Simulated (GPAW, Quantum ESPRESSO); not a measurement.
## O K ELNES/XANES of YOF (R-3m) from DFT

Aim: the near-edge shape at the O K edge of YOF (R-3m), and what the core hole does to it.

Program: GPAW 26.7.0. Level of theory: X-ray absorption from dipole matrix elements to empty bands, plane-wave PAW LDA. Results are calculated unless marked as measured.

## 1. Starting point

The structure is trigonal, space group R-3m (No. 166). Conventional cell: a = 3.797 Å, b = 3.797 Å, c = 18.890 Å, α = 90.00°, β = 90.00°, γ = 120.00°. Nearest to Y lie 4 O at 2.24 to 2.35 Å and 4 F at 2.41 to 2.47 Å. Nearest to F lie 4 Y at 2.41 to 2.47 Å. Nearest to O lie 4 Y at 2.24 to 2.35 Å. Farther neighbours and most contacts between anions are not listed.

As a file:

```cif
data_structure
_symmetry_space_group_name_H-M 'P 1'
_symmetry_Int_Tables_number 1
_cell_length_a 6.6674
_cell_length_b 6.6674
_cell_length_c 6.6674
_cell_angle_alpha 33.087
_cell_angle_beta 33.087
_cell_angle_gamma 33.087
_cell_volume 78.62
loop_
_atom_site_label
_atom_site_type_symbol
_atom_site_fract_x
_atom_site_fract_y
_atom_site_fract_z
_atom_site_occupancy
Y1 Y 0.75880 0.75880 0.75880 1
Y2 Y 0.24120 0.24120 0.24120 1
F3 F 0.62800 0.62800 0.62800 1
F4 F 0.37200 0.37200 0.37200 1
O5 O 0.88300 0.88300 0.88300 1
O6 O 0.11700 0.11700 0.11700 1
```

## 2. The field without a hole

The ground state comes first: it tells whether the system has a gap, which decides how the excited electron is treated.

File scf.py:

```python
import numpy as np
from ase import Atoms
from ase.parallel import parprint, paropen
from gpaw import GPAW, PW, FermiDirac, Mixer, MixerDif, setup_paths
from gpaw.test import gen
setup_paths.insert(0, '.')
gen('O', name='nch1s', xcname='LDA', corehole=(1, 0, 0), write_xml=True)
from gpaw.mpi import world
world.barrier()

atoms = Atoms('Y2F2O2',
    cell=[[1.8985, 1.09609949, 6.29666667],
     [-1.8985, 1.09609949, 6.29666667],
     [0, -2.19219897, 6.29666667]],
    scaled_positions=[[0.7588, 0.7588, 0.7588],
     [0.2412, 0.2412, 0.2412],
     [0.628, 0.628, 0.628],
     [0.372, 0.372, 0.372],
     [0.883, 0.883, 0.883],
     [0.117, 0.117, 0.117]],
    pbc=True)
atoms.calc = calc = GPAW(legacy_gpaw=True, mode=PW(500, force_complex_dtype=True), xc='LDA', setups={4: 'nch1s'},
    kpts={'size': (8, 8, 8), 'gamma': True}, occupations=FermiDirac(0.05),
    charge=0, mixer=Mixer(0.1, 5, 50), maxiter=150,
    convergence={'density': 0.0001, 'eigenstates': 1e-6}, txt='scf.txt')
energy = atoms.get_potential_energy() + calc.get_reference_energy()
ef = calc.get_fermi_level()
out = dict(energy=energy, fermi=ef, forces=atoms.get_forces().tolist())
parprint(f'all-electron energy {energy:.4f} eV, Fermi level {ef:.4f} eV')
ev = np.array([[calc.get_eigenvalues(k, s) for k in range(len(calc.get_ibz_k_points()))] for s in range(calc.get_number_of_spins())])
out['homo'], out['lumo'], out['counts'] = ev[ev < ef].max(), ev[ev > ef].min(), sorted(set((ev < ef).sum((0, 2)).tolist()))
out['filled'] = (ev[:, 0] < ef).sum(1).tolist()
import json
with paropen('out.json', 'w') as f:
    json.dump(out, f)
```

The run is started by

```sh
OMP_NUM_THREADS=1 mpirun -n 4 gpaw python scf.py
```

Numbers of over 12 decimals in the logs are rounded to 6 here.

Log:

```text
Input parameters:
  convergence: {density: 0.0001,
                eigenstates: 1e-06}
  kpts: {gamma: True,
         size: (8, 8, 8)}
  maxiter: 150
  mixer: {backend: pulay,
          beta: 0.1,
          method: separate,
          nmaxold: 5,
          weight: 50}
  mode: {ecut: 500.0,
         force_complex_dtype: True,
         name: pw}
  occupations: {fixmagmom: False,
                name: fermi-dirac,
                width: 0.05}
  setups: {4: nch1s}

Initialize ...

[... PAW data sets ...]

Reference energy: -193429.506567  # eV

Spin-paired calculation

[... convergence settings ...]
Symmetries present (total): 2
  [... symmetry matrices ...]

512 k-points: 8 x 8 x 8 Monkhorst-Pack grid + [1/16,1/16,1/16]
150 k-points in the irreducible part of the Brillouin zone
       k-points in crystal coordinates                weights
   0:     0.00000000    0.00000000    0.00000000          1/512
   1:     0.00000000    0.00000000    0.12500000          2/512
   2:     0.00000000    0.00000000    0.25000000          2/512
   3:     0.00000000    0.00000000    0.37500000          2/512
   4:     0.00000000    0.00000000    0.50000000          1/512
   5:     0.12500000   -0.12500000    0.00000000          2/512
   6:     0.12500000   -0.12500000    0.12500000          4/512
   7:     0.12500000   -0.12500000    0.25000000          4/512
   8:     0.12500000   -0.12500000    0.37500000          4/512
   9:     0.12500000   -0.12500000    0.50000000          2/512
          ...
 149:     0.50000000    0.50000000    0.50000000          1/512

Wave functions: Plane wave expansion
  Cutoff energy: 500.000 eV
  Number of coefficients (min, max): 1943, 2009
  Pulay-stress correction: 0.000000 eV/Ang^3 (de/decut=0.000000)
  Using FFTW library
  Wavefunction extrapolation:
    Improved wavefunction reuse through dual PAW basis

Occupation numbers: Fermi-Dirac:
  width: 0.0500  # eV

Eigensolver
   Davidson(niter=2)

Densities:
  Coarse grid: 35*35*35 grid
  Fine grid: 70*70*70 grid
  Total Charge: 0.000000

Density mixing:
  Method: separate
  Backend: pulay
  Linear mixing parameter: 0.1
  old densities: 5
  Width of damping distribution: 1.1
  Damping of long wavelength oscillations: 50

[... Hamiltonian set-up ...]
Number of atoms: 6
Number of atomic orbitals: 42
Number of bands in calculation: 33
Number of valence electrons: 48
Bands to converge: occupied

... initialized

Initializing position-dependent things.

Density initialized from atomic densities
Creating initial wave functions:
  33 bands from LCAO basis set

       O

       Y

       F

       F

       Y

       O

Atomic positions and initial magnetic moments

Positions:
   0 Y      0.000000    0.000000   14.333732    ( 0.0000,  0.0000,  0.0000)
   1 Y     -0.000000    0.000000    4.556268    ( 0.0000,  0.0000,  0.0000)
   2 F     -0.000000    0.000000   11.862920    ( 0.0000,  0.0000,  0.0000)
   3 F      0.000000    0.000000    7.027080    ( 0.0000,  0.0000,  0.0000)
   4 O     -0.000000    0.000000   16.679870    ( 0.0000,  0.0000,  0.0000)
   5 O      0.000000    0.000000    2.210130    ( 0.0000,  0.0000,  0.0000)

Unit cell:
           periodic     x           y           z      points  spacing
  1. axis:    yes    1.898500    1.096099    6.296667    35     0.0926
  2. axis:    yes   -1.898500    1.096099    6.296667    35     0.0926
  3. axis:    yes    0.000000   -2.192199    6.296667    35     0.0926

  Lengths:   6.667364   6.667364   6.667364
  Angles:   33.087237  33.087237  33.087237

Effective grid spacing dv^(1/3) = 0.1224

iter:   1   -54.897113
iter:   2   -52.358952   -0.95  -1.01
iter:   3   -50.106096   -0.36  -1.11
iter:   4   -50.098191   -1.93  -1.41
iter:   5   -50.023929   -2.08  -1.52
iter:   6   -50.098518   -1.34  -2.04
iter:   7   -49.984870   -2.00  -1.94
iter:   8   -50.003583   -2.68  -2.74
iter:   9   -49.984926c  -2.69  -2.32
iter:  10   -49.985145c  -3.22  -3.03
iter:  11   -49.984980c  -4.75  -3.40
iter:  12   -49.984959c  -5.22  -3.62
iter:  13   -49.984981c  -5.03  -3.60
iter:  14   -49.984947c  -5.42  -3.67
iter:  15   -49.984947c  -6.57c -3.91
iter:  16   -49.984948c  -6.72c -3.99
iter:  17   -49.984948c  -6.44c -4.21c

Converged after 17 iterations.

Dipole moment: (0.000000, -0.000000, -0.000000) |e|*Ang

Energy contributions relative to reference atoms: (reference = -193429.506567)

Kinetic:        +30.573027
Potential:      -34.424133
External:        +0.000000
XC:             -46.041026
Entropy (-ST):   -0.000000
Local:           -0.092815
SIC:             +0.000000
--------------------------
Free energy:    -49.984948
Extrapolated:   -49.984948

Showing only first 2 kpts
 Kpt  Band  Eigenvalues  Occupancy
  0    22      3.78292    2.00000
  0    23      4.57015    2.00000
  0    24     10.07073    0.00000
  0    25     10.87389    0.00000

  1    22      3.83907    2.00000
  1    23      4.49928    2.00000
  1    24     10.50660    0.00000
  1    25     10.88287    0.00000

Fermi level: 6.10721

Gap: 4.861 eV
Transition (v -> c):
  (s=0, k=39, n=23, [0.25, 0.00, -0.38]) -> (s=0, k=63, n=24, [0.38, -0.38, 0.00])
Direct/indirect transitions are different
Direct gap: 4.873 eV
Transition at: (s=0, k=63, n=23, [0.38, -0.38, 0.00])

Forces in eV/Ang:
  0 Y     0.00000   -0.00001   -0.20189
  1 Y     0.00000    0.00001    0.20189
  2 F     0.00000   -0.00000    0.31807
  3 F     0.00000    0.00000   -0.31807
  4 O     0.00000   -0.00000   -0.97533
  5 O     0.00000    0.00000    0.97533
Scalar-relativistic atomic LDA calculation for O (Oxygen, Z=8)
Core hole in 1s state (1s occupation: 2.0)
300 radial gridpoints.
|------------------------------------------------|
|------------------------------------------------|
[... the atom generator's iteration count ...]

Energy contributions:
-------------------------
Kinetic:      +74.266897
XC:            -7.772280
Potential:   -141.018865
-------------------------
Total:        -74.524248

state      eigenvalue         ekin         rmax
-----------------------------------------------
1s^2.0 :   -18.772897    28.821965        0.130
2s^2.0 :    -0.872866     3.204810        0.874
2p^4.0 :    -0.337925     2.553337        0.813
-----------------------------------------------
(units: Bohr and Hartree)

Generating PAW setup
Kinetic energy of the core from tauc = 57.689706
Cutoffs:
rc(s)=1.300
rc(p)=1.130
rc(d)=1.170
rc(vbar)=1.300
rc(comp)=1.260
rc(nct)=1.300

Kinetic energy of the core states: 57.643930
Charge: 0.0
Core electrons: 2.0
Valence electrons: 6.0
Pseudo-core charge: 0.000776
Shape function alpha=6.299
Pseudo-electron charge 5.666261
state    eigenvalue         norm
--------------------------------
2s(2) :    -0.872866     1.079797
*s    :     0.127134
2p(4) :    -0.337925     0.876472
*p    :     0.662075
*d    :     0.000000
--------------------------------

Diagonalizing with gridspacing h=0.050

state   all-electron     PAW
-------------------------------
2s:      -0.872866    -0.873954
2p:      -0.337925    -0.341740
*d:                    0.050276
*f:                    0.077289
-------------------------------
all-electron energy -193479.4915 eV, Fermi level 6.1072 eV
```

Wall time 2.1 min (4 MPI ranks of Arm Neoverse V2, shared host); peak memory 0.33 GiB.

The mesh shows a gap of 4.86 eV, so the hole is first treated in a charged cell, without the excited electron.

## 3. Spectrum without a core hole, O atom 5

Without a hole the spectrum is the empty density of states of the right symmetry on the absorber, weighted by matrix elements. It needs only the small cell and serves as the baseline. The data set with a hole of occupation 0 only carries the core orbital.

The absorber has 3 Y at 2.24 Å and 1 Y at 2.35 Å (distorted tetrahedral, site symmetry 3m).

File xas.py:

```python
import numpy as np
from ase import Atoms
from ase.parallel import parprint, paropen
from gpaw import GPAW, PW, FermiDirac, Mixer, MixerDif, setup_paths
from gpaw.test import gen
setup_paths.insert(0, '.')
gen('O', name='nch1s', xcname='LDA', corehole=(1, 0, 0), write_xml=True)
from gpaw.mpi import world
world.barrier()

atoms = Atoms('Y2F2O2',
    cell=[[1.8985, 1.09609949, 6.29666667],
     [-1.8985, 1.09609949, 6.29666667],
     [0, -2.19219897, 6.29666667]],
    scaled_positions=[[0.7588, 0.7588, 0.7588],
     [0.2412, 0.2412, 0.2412],
     [0.628, 0.628, 0.628],
     [0.372, 0.372, 0.372],
     [0.883, 0.883, 0.883],
     [0.117, 0.117, 0.117]],
    pbc=True)
atoms.calc = calc = GPAW(legacy_gpaw=True, mode=PW(500, force_complex_dtype=True), xc='LDA', setups={4: 'nch1s'},
    kpts={'size': (8, 8, 8), 'gamma': True}, occupations=FermiDirac(0.02),
    charge=0, mixer=Mixer(0.1, 5, 50), maxiter=150,
    convergence={'density': 0.0001, 'eigenstates': 1e-6}, txt='scf.txt')
energy = atoms.get_potential_energy() + calc.get_reference_energy()
ef = calc.get_fermi_level()
out = dict(energy=energy, fermi=ef, forces=atoms.get_forces().tolist())
parprint(f'all-electron energy {energy:.4f} eV, Fermi level {ef:.4f} eV')
ev = np.array([[calc.get_eigenvalues(k, s) for k in range(len(calc.get_ibz_k_points()))] for s in range(calc.get_number_of_spins())])
out['homo'], out['lumo'], out['counts'] = ev[ev < ef].max(), ev[ev > ef].min(), sorted(set((ev < ef).sum((0, 2)).tolist()))
out['filled'] = (ev[:, 0] < ef).sum(1).tolist()

from ase.units import Ha
from gpaw.xas import dipole_matrix_elements
nb = int(calc.get_number_of_electrons() / 2) + 60
top, nb = nb, nb + 8 + nb // 12
nscf = calc.fixed_density(kpts={'size': (6, 6, 6), 'gamma': True}, nbands=nb,
    convergence={'bands': top, 'eigenstates': 5e-3}, maxiter=60, txt='nscf.txt')
cell = atoms.cell.array
ops = [cell.T @ U.T @ np.linalg.inv(cell.T) for U in nscf.wfs.kd.symmetry.op_scc]
filled = [24]  # bands filled in the ground state, by spin
E = np.arange(-25, 34, 0.1)
fwhm = np.interp(E, [4, 25], [0.9, 3.5])
Y, X, zero, highest = 0, 0, 1e9, 1e9
for spin in range(nscf.get_number_of_spins()):
    wfs = nscf.wfs
    mine = wfs.bd.get_slice()  # this rank's bands
    A = dipole_matrix_elements(wfs.setups[4])
    eps = np.zeros((wfs.kd.nibzkpts, nb))
    d = np.zeros((3, A.shape[1], wfs.kd.nibzkpts, nb), complex)
    for kpt in wfs.kpt_u:
        if kpt.s == spin and 4 in kpt.P_ani:
            eps[kpt.k, mine] = kpt.eps_n * Ha
            d[:, :, kpt.k, mine] = (kpt.weight * wfs.nspins / 2) ** 0.5 * np.inner(A, kpt.P_ani[4])
    world.sum(eps)
    world.sum(d)
    T = np.einsum('amkn,bmkn->abkn', d, d.conj()).real
    T = sum(np.einsum('ai,ijkn,bj->abkn', R, T, R) for R in ops) / len(ops)
    empty = np.ones_like(eps, bool) & (np.arange(nb) >= filled[spin])
    zero, highest = min(zero, eps[empty].min()), min(highest, eps[:, top - 1].min())
    lines = [(eps, T, empty)] if spin == 0 else lines + [(eps, T, empty)]
for eps, T, empty in lines:
    f = np.einsum('aakn->akn', T).reshape(3, -1)
    x = eps.ravel() - zero
    w = np.interp(x, E, fwhm) / 2.35482
    g = np.exp(-0.5 * ((E[:, None] - x) / w) ** 2) / (w * (2 * np.pi) ** 0.5)
    Y = Y + (f * empty.ravel()) @ g.T
    X = X + (f * ~empty.ravel()) @ g.T
out.update(E=E.round(2).tolist(), xas=Y.tolist(), xes=X.tolist(), zero=zero, valid=highest - zero, nk=len(eps), nb=nb)
for i in range(0, len(E), 10):
    parprint(f'{E[i]:7.2f}', *(f'{v:10.3e}' for v in Y[:, i]))
import json
with paropen('out.json', 'w') as f:
    json.dump(out, f)
```

The run is started by

```sh
OMP_NUM_THREADS=1 mpirun -n 4 gpaw python xas.py
```

Log:

```text
Input parameters:
  convergence: {density: 0.0001,
                eigenstates: 1e-06}
  kpts: {gamma: True,
         size: (8, 8, 8)}
  maxiter: 150
  mixer: {backend: pulay,
          beta: 0.1,
          method: separate,
          nmaxold: 5,
          weight: 50}
  mode: {ecut: 500.0,
         force_complex_dtype: True,
         name: pw}
  occupations: {fixmagmom: False,
                name: fermi-dirac,
[...]
*p    :     0.662075
*d    :     0.000000
--------------------------------

Diagonalizing with gridspacing h=0.050

state   all-electron     PAW
-------------------------------
2s:      -0.872866    -0.873954
2p:      -0.337925    -0.341740
*d:                    0.050276
*f:                    0.077289
-------------------------------
all-electron energy -193479.4915 eV, Fermi level 5.4872 eV
[...]
32.00  8.146e-05  8.146e-05  6.372e-05
  33.00  8.453e-05  8.453e-05  6.886e-05
[key lines of the parts left out:]
Converged after 17 iterations.
Dipole moment: (0.000000, -0.000000, -0.000000) |e|*Ang
Free energy:    -49.984948
Fermi level: 5.48721
```

It took 3.4 min on 4 MPI ranks; peak memory 0.48 GiB; 13 min of CPU time.

The O K spectrum, O atom 5, no core hole (energy from the lowest empty level; intensity scaled to a mean of 1 over the first 20 eV; polarised curves are means over the symmetry-equivalent atoms):

```tsv
E (eV)	isotropic	ε ⊥ c	ε ∥ c
-2.00	0.00	0.00	0.00
-1.25	0.00	0.00	0.00
-0.50	0.07	0.10	0.02
0.25	0.75	0.94	0.38
1.00	0.98	1.02	0.90
1.75	1.14	0.69	2.05
2.50	1.10	0.87	1.58
3.25	0.71	0.51	1.10
4.00	1.30	0.99	1.93
4.75	2.54	2.68	2.27
5.50	2.33	2.87	1.25
6.25	0.98	0.99	0.94
7.00	0.47	0.40	0.61
7.75	0.70	0.77	0.57
8.50	0.98	1.12	0.69
9.25	0.98	1.08	0.79
10.00	0.95	0.99	0.87
10.75	1.10	1.12	1.07
11.50	1.12	1.13	1.08
12.25	0.95	0.94	0.99
13.00	0.88	0.80	1.05
13.75	0.88	0.80	1.05
14.50	0.84	0.81	0.90
15.25	0.75	0.76	0.75
16.00	0.68	0.68	0.68
16.75	0.64	0.65	0.62
17.50	0.66	0.70	0.58
18.25	0.74	0.81	0.60
19.00	0.84	0.89	0.72
19.75	0.86	0.87	0.86
20.50	0.79	0.73	0.91
21.25	0.67	0.58	0.84
22.00	0.56	0.48	0.73
22.75	0.50	0.43	0.64
23.50	0.48	0.42	0.60
24.25	0.47	0.43	0.56
25.00	0.47	0.44	0.53
25.75	0.48	0.47	0.50
26.50	0.53	0.55	0.50
27.25	0.62	0.65	0.54
28.00	0.70	0.75	0.60
28.75	0.75	0.81	0.64
29.50	0.76	0.82	0.65
30.25	0.76	0.81	0.65
31.00	0.77	0.83	0.65
31.75	0.80	0.87	0.68
```

Main maxima below 24 eV (height): 0.7 eV (1.03), 2.1 eV (1.25), 5.0 eV (2.69), 8.9 eV (1.00), 11.2 eV (1.15) and 19.6 eV (0.87). A K edge sees empty p states; the first features are O p mixed into the empty d states of the Y neighbours, and the broad ones above probably into the cations' higher empty bands.

The same matrix elements for filled bands give the O K emission of O atom 5 (ground-state approximation; energy from the lowest empty level, largest value 1):

```tsv
E (eV)	emission
-24.00	0.01
-23.25	0.00
-22.50	0.00
-21.75	0.00
-21.00	0.00
-20.25	0.00
-19.50	0.00
-18.75	0.00
-18.00	0.00
-17.25	0.00
-16.50	0.00
-15.75	0.00
-15.00	0.00
-14.25	0.00
-13.50	0.00
-12.75	0.00
-12.00	0.00
-11.25	0.00
-10.50	0.00
-9.75	0.01
-9.00	0.05
-8.25	0.09
-7.50	0.06
-6.75	0.36
-6.00	0.97
-5.25	0.96
-4.50	0.25
-3.75	0.00
-3.00	0.00
-2.25	0.00
-1.50	0.00
-0.75	0.00
0.00	0.00
0.75	0.00
1.50	0.00
2.25	0.00
3.00	0.00
```

Emission maxima: -5.6 eV (1.00).

## 4. Supercell without a hole, the energy reference

The photon energy needs a difference of total energies, so the cell and mesh of the coming hole run are first run without a hole.

scf.py: that of step 2 with these lines changed.

```diff
@@ -10,15 +10,27 @@
 
-atoms = Atoms('Y2F2O2',
-    cell=[[1.8985, 1.09609949, 6.29666667],
-     [-1.8985, 1.09609949, 6.29666667],
-     [0, -2.19219897, 6.29666667]],
-    scaled_positions=[[0.7588, 0.7588, 0.7588],
-     [0.2412, 0.2412, 0.2412],
-     [0.628, 0.628, 0.628],
-     [0.372, 0.372, 0.372],
-     [0.883, 0.883, 0.883],
-     [0.117, 0.117, 0.117]],
+atoms = Atoms('Y6F6O6',
+    cell=[[-5.6955, -3.28829846, 0],
+     [5.6955, -3.28829846, 0],
+     [1.8985, 1.09609949, 6.29666667]],
+    scaled_positions=[[0.7588, 0, 0.2764],
+     [0.42546667, 0.33333333, 0.2764],
+     [0.09213333, 0.66666667, 0.2764],
+     [0.2412, 0, 0.7236],
+     [0.90786667, 0.33333333, 0.7236],
+     [0.57453333, 0.66666667, 0.7236],
+     [0.628, 0, 0.884],
+     [0.29466667, 0.33333333, 0.884],
+     [0.96133333, 0.66666667, 0.884],
+     [0.372, 0, 0.116],
+     [0.03866667, 0.33333333, 0.116],
+     [0.70533333, 0.66666667, 0.116],
+     [0.883, 0, 0.649],
+     [0.54966667, 0.33333333, 0.649],
+     [0.21633333, 0.66666667, 0.649],
+     [0.117, 0, 0.351],
+     [0.78366667, 0.33333333, 0.351],
+     [0.45033333, 0.66666667, 0.351]],
     pbc=True)
-atoms.calc = calc = GPAW(legacy_gpaw=True, mode=PW(500, force_complex_dtype=True), xc='LDA', setups={4: 'nch1s'},
-    kpts={'size': (8, 8, 8), 'gamma': True}, occupations=FermiDirac(0.05),
+atoms.calc = calc = GPAW(legacy_gpaw=True, mode=PW(500, force_complex_dtype=True), xc='LDA', setups={12: 'nch1s'},
+    kpts={'size': (3, 3, 3), 'gamma': True}, occupations=FermiDirac(0.02),
     charge=0, mixer=Mixer(0.1, 5, 50), maxiter=150,
```

The run is started by

```sh
OMP_NUM_THREADS=1 mpirun -n 4 gpaw python scf.py
```

Log:

```text
Input parameters:
  convergence: {density: 0.0001,
                eigenstates: 1e-06}
  kpts: {gamma: True,
         size: (3, 3, 3)}
  maxiter: 150
  mixer: {backend: pulay,
          beta: 0.1,
          method: separate,
          nmaxold: 5,
          weight: 50}
  mode: {ecut: 500.0,
         force_complex_dtype: True,
         name: pw}
  occupations: {fixmagmom: False,
                name: fermi-dirac,
[...]
2s(2) :    -0.872866     1.079797
*s    :     0.127134
2p(4) :    -0.337925     0.876472
*p    :     0.662075
*d    :     0.000000
--------------------------------

Diagonalizing with gridspacing h=0.050

state   all-electron     PAW
-------------------------------
2s:      -0.872866    -0.873954
2p:      -0.337925    -0.341740
*d:                    0.050276
*f:                    0.077289
-------------------------------
all-electron energy -580438.4707 eV, Fermi level 5.7780 eV
[key lines of the parts left out:]
Converged after 17 iterations.
Dipole moment: (-0.000000, 0.000000, -0.000000) |e|*Ang
Free energy:   -149.950954
Fermi level: 5.77804
```

Elapsed: 73 s, on 4 MPI ranks; peak memory 0.39 GiB; 4.9 min of CPU time.

Reference energy: -580438.471 eV with the cores included.

[end of part 1 of 2]

[Banner, clock and machine lines of the logs are left out without a mark of their own.]

[Logs are printed without paths, hosts, clocks, repeated set-up lines and the standing remarks that a program may print on its own settings, such as how far it seeks lower states.]

[Hosts, paths, dates, database ids (printed as entryN), source tags and the programs' standing remarks are cut or masked in the printed files.]

[Lists of maxima count a maximum above −3 eV only where it reaches 4 % of the highest in the window and stands out from its surroundings by 2 % of it (1.5 % where it reaches 55 %); shoulders and weaker maxima are passed over, and of the rest the first, up to two pre-edge ones and the few strongest are named.]

[This study's Quantum ESPRESSO runs used version 7.5.]
